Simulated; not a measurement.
# Charge state 0 of Se_F in KPF6 (R-3), part 3 of 3

Wanted: the geometry of Se_F at charge 0 in KPF6 (R-3), and the states that it brings. We take a cell of 64 host atoms with 1 F taken out and 1 Se put in.

Plane-wave PAW DFT, PBEsol and LDA; relaxation and single points of a defect supercell.

So far. Step 3 (Levels and charges at this geometry): Under PBEsol at the first k-point of a 2×2×2 shifted mesh, the highest filled state is spin down, spread over 2 of 64 atoms, and the lowest empty one, 0.65 eV above it, is spin down, spread over 2 of 64 atoms.

## 5. A twin run

Level of this step: plane-wave PAW DFT, PBEsol; relaxation of a defect supercell at fixed charge, one choice changed.

The first relaxation is repeated from another random start, with a change in its input.

Contents of q0_M1.try1/input.yaml:

```yaml
crystal:
  lattice:
    - [7.30588628, 4.21805541, 4.71739136]
    - [-7.30588628, 4.21805541, 4.71739136]
    - [0.0, -8.43611082, 4.71739136]
  atoms:
    - { symbol: K, position: [0.25, 0.25, 0.25] }
    - { symbol: P, position: [0.0, 0.0, 0.0] }
[... 11 atom lines left out ...]
    - { symbol: F, position: [0.38657984, 0.37550272, 0.53748462] }
[... 8 atom lines left out ...]
    - { symbol: F, position: [0.37550272, 0.53748462, 0.38657984] }
[... 8 atom lines left out ...]
    - { symbol: F, position: [0.46251538, 0.61342016, 0.62449728] }
[... 4 atom lines left out ...]
    - { symbol: F, position: [0.53748462, 0.38657984, 0.37550272] }
[... 3 atom lines left out ...]
    - { symbol: K, position: [0.75, 0.25, 0.75] }
[... 1 atom line left out ...]
    - { symbol: Se, position: [0.62449728, 0.46251538, 0.61342016] }
[... 1 atom line left out ...]
    - { symbol: F, position: [0.53748462, 0.38657984, 0.87550272] }
    - { symbol: F, position: [0.88657984, 0.37550272, 0.53748462] }
[... 5 atom lines left out ...]
    - { symbol: F, position: [0.61342016, 0.62449728, 0.46251538] }
[... 4 atom lines left out ...]
    - { symbol: K, position: [0.75, 0.75, 0.75] }
    - { symbol: P, position: [0.5, 0.5, 0.5] }
[... 4 atom lines left out ...]
    - { symbol: F, position: [0.87550272, 0.53748462, 0.88657984] }
    - { symbol: F, position: [0.96251538, 0.61342016, 0.62449728] }
  host:
    repeats: [2, 2, 2]
    atoms:
      - { symbol: K, position: [0.5, 0.5, 0.5] }
      - { symbol: P, position: [0.0, 0.0, 0.0] }
      # ... 6 more atoms of the perfect host
basis:
  ecutwfc: 420
  xc_grid: 2
hamiltonian:
  xc: pbesol
kpoints:
  mp_grid: { grid: [1, 1, 1] }
magnetization:
  spin_polarized: true
  initial_magnetization: 1
  spin_locking: { lock_magnetization: hard }
scf:
  occupations: { method: fixed }
  max_iter: 60
output:
  forces: true
  charged_corrections:
    epsilon: [1.88, 1.88, 1.92]
    static_epsilon: [7.64, 7.64, 5.17]
    defect_position: [0.631754, 0.461405, 0.609064]
relax:
  f_tol: 0.02
  max_steps: 40
  random_displacement: { seed: 10062 }
  constraints:
    - { sites: [0, 1, 2, 3, 4, 5, 6, 7, 8, 9, 10, 11, 12, 14, 16, 17, 18, 19, 20, 21, 23, 24, 25, 26, 27, 28, 29, 30, 32, 33, 34, 37, 38, 39, 41, 43, 46, 47, 48, 49, 50, 52, 53, 55, 58, 60, 61], fix: xyz }
```

Launch:

```
$ dft run input.yaml --threads 4 --pin off --max-ram 6594MiB --backend cpu --events-out ev --progress --plain --runs-dir out
```

Numbers of over 12 decimals in the logs are rounded to 6 here.

Output:

```text
[...]
Crystal: 64 atoms, lattice volume = 872.245 Å³
Basis set: ecut = 420 eV, 17013 PW (Γ), exchange–correlation on 144×144×144 points (8 copies of the dense FFT grid, shifted against one another)
Bands: 293, of which v1, the nominal top of the filled ones, is band 229 counted from 1 (228 counted from 0)
Symmetry: 1 space group operations
k-points: 1
[...]
Starting moments: Σ|m| = 1 μB on 64 of 64 sites
[...]
SCF iter   1: F=—  HF=-61173.464529 eV  |F-HF|=—  |Δ(HF+E_count)|=         —  Δρ=4.18e-2 (↑4.03e-2 ↓4.18e-2)  dr2=1.08e2  dr2_m=2.49e-1  M=1.000 μB ∫|m|=1.060 μB  β_m=0.30  ethr=3.10e-3  ⟨swp⟩=9.0  Hψ=2848  notcnv=0  defer=124
[...]
SCF iter  12: F=-61129.205093 eV  HF=-61129.205093 eV  |F-HF|=8.12e-8  |Δ(HF+E_count)|=   1.12e-6  Δρ=3.39e-6 (↑3.05e-6 ↓3.39e-6)  dr2=3.62e-7  dr2_m=1.01e-8  M=1.000 μB ∫|m|=1.093 μB  ethr=8.07e-10  ⟨swp⟩=4.0  Hψ=1388  notcnv=0
SCF 1 converged in 12 iterations: F = -61129.205093 eV  dr2 = 3.62e-7
[...]
relax step   1: F+E_penalty+E_count = -61129.20509347 eV  Δ(F+E_penalty+E_count) = +0.000e0 eV  max|allowed force component| = 3.018e1 eV/Å  Δτ_max = 0.0000 Å  (12 SCF iters, dr2 threshold 1.00e-5 eV, accepted)
[...]
relax step   2: F+E_penalty+E_count = -61135.54857686 eV  Δ(F+E_penalty+E_count) = -6.343e0 eV  max|allowed force component| = 8.269e0 eV/Å  Δτ_max = 0.1948 Å  (7 SCF iters, dr2 threshold 1.00e-4 eV, accepted)
[...]
[... 4 atoms left out ...]
  atom  37  F      0.00219033     0.00055758     0.00008669
  [... 3 atoms left out ...]
  atom  41  K      0.00093725    -0.00022830     0.00129099
  [... 1 atom left out ...]
  atom  43  Se    -0.00221424    -0.00234083     0.00099893
  [... 1 atom left out ...]
  atom  45  F     -0.00222393     0.00030137     0.00142609
  atom  46  F      0.00190404     0.00022515     0.00093658
  [... 5 atoms left out ...]
  atom  52  F     -0.00104679     0.00344842    -0.00050339
  [... 4 atoms left out ...]
  atom  57  K     -0.00047320    -0.00008064    -0.00090129
  atom  58  P     -0.00299075    -0.00173965     0.00310213
  [... 6 atoms left out ...]
  max |Σ_I F_I| component: 5.40e-5 eV/Å
--- Band table (eV) ---
[...]
--- Relaxed structure (8 steps of the walk, 8 accepted, 0 SCFs on fresh bases) ---
  F+E_penalty+E_count = -61138.23691213 eV   max|allowed force component| = 3.448e-3 eV/Å
  atoms:
    - { symbol: K, position: [0.250000, 0.250000, 0.250000] }
    - { symbol: P, position: [0.0, 0.0, 0.0] }
    [... 11 atoms left out ...]
    - { symbol: F, position: [0.360080, 0.374249, 0.515238] }
    [... 17 atoms left out ...]
    - { symbol: F, position: [0.426315, 0.616438, 0.595679] }
    [... 4 atoms left out ...]
    - { symbol: F, position: [0.515392, 0.386181, 0.352802] }
    [... 3 atoms left out ...]
    - { symbol: K, position: [0.763431, 0.221400, 0.764365] }
    [... 1 atom left out ...]
    - { symbol: Se, position: [0.648196, 0.463527, 0.639261] }
    [... 1 atom left out ...]
    - { symbol: F, position: [0.536256, 0.384437, 0.876195] }
    - { symbol: F, position: [0.887806, 0.373621, 0.536873] }
    [... 5 atoms left out ...]
    - { symbol: F, position: [0.581627, 0.628713, 0.431983] }
    [... 4 atoms left out ...]
    - { symbol: K, position: [0.752293, 0.779472, 0.752810] }
    - { symbol: P, position: [0.473275, 0.502126, 0.476145] }
    [... 6 atoms left out ...]
[key lines of the parts left out:]
SCF converged after 7 iterations
Magnetization: 1.0000 μB (229.0000 up, 228.0000 down)
Free energy (F): -61138.236912 eV
Fermi energy:    3.836029 (↑ 3.526845, ↓ 3.836029) eV
```

Elapsed: 2.8 min, on 4 threads of Arm Neoverse N1, shared host; peak memory 1.7 GiB.

The run converged with other settings, drawn as a test and not checked for convergence; the results below rest on the first set.

What was changed: neighbours alone relax (within 3.6 A).

Its energy stands 0.072 eV above that of the sound run.

From the caveats of place-levels on the PBEsol run of this state at a 2×2×2 shifted mesh, each cut to its opening words:

- charge 0 (1 μB): its alignment with the host at atomic sites is doubtful: the mean over the far sites moves by +0.0916 eV from their farther parts to their nearer, more than [...]
- charge 0 (1 μB): its displacements don't fall off away from the defect: farther atoms stand 0.077 Å off the host's places
- charge 0 (1 μB): flagged: stability check not made

## 6. What came out

```json
{
 "charge": "0",
 "total moment": "1.00 μB, locked in the input",
 "energy gained in the first finished relaxation of this state as set up": "12.95 eV, from the randomly displaced start",
 "largest displacement from the ideal sites (PBEsol)": "0.42 Å",
 "neighbours of Se43 (PBEsol)": "P 2.26, F 2.80, F 2.80, F 2.84, F 2.84, F 2.86, F 2.89 Å",
 "move of Se43 off its site": "0.34 Å",
 "highest filled state at the first k-point": "spin down, spread over 2 of 64 atoms",
 "lowest empty state at the first k-point": "0.65 eV above it, spin down, spread over 2 of 64 atoms",
 "largest contact hyperfine coupling": "166 MHz (19F, F45)"
}
```

What this shows: At charge 0 the cell relaxes by 12.95 eV from its start (a figure that depends in part on that start) in its first finished relaxation; after the last one (PBEsol) atoms stand up to 0.42 Å from the ideal sites; at the first k-point the highest filled state is spread over 2 of 64 atoms and the lowest empty one lies 0.65 eV above it. place-levels (PBEsol) holds charge 0 at 1 μB, and puts (0/−1) at 4.38 eV above the valence top, with a gap of 7.25 eV. The energy fell by 12.951 eV from the randomly displaced start; against the sites as typed, K41 ends farthest off, by 0.42 Å, once the mean shift is taken out. What this leaves open: PBEsol makes the gap too small and tends to spread out bound carriers.

[Logs are printed without paths, hosts, clocks, repeated set-up lines and the standing remarks that a program may print on its own settings, such as how far it seeks lower states.]

[Hosts, paths, dates, database ids (printed as entryN), source tags and the programs' standing remarks are cut or masked in the printed files.]

[A defect's name tells the site on which it was built; relaxed atoms can leave that site.]

[For some hosts the program warned that the k-mesh of the response run may be too coarse for force constants and the static dielectric constant; such warnings are not shown here.]
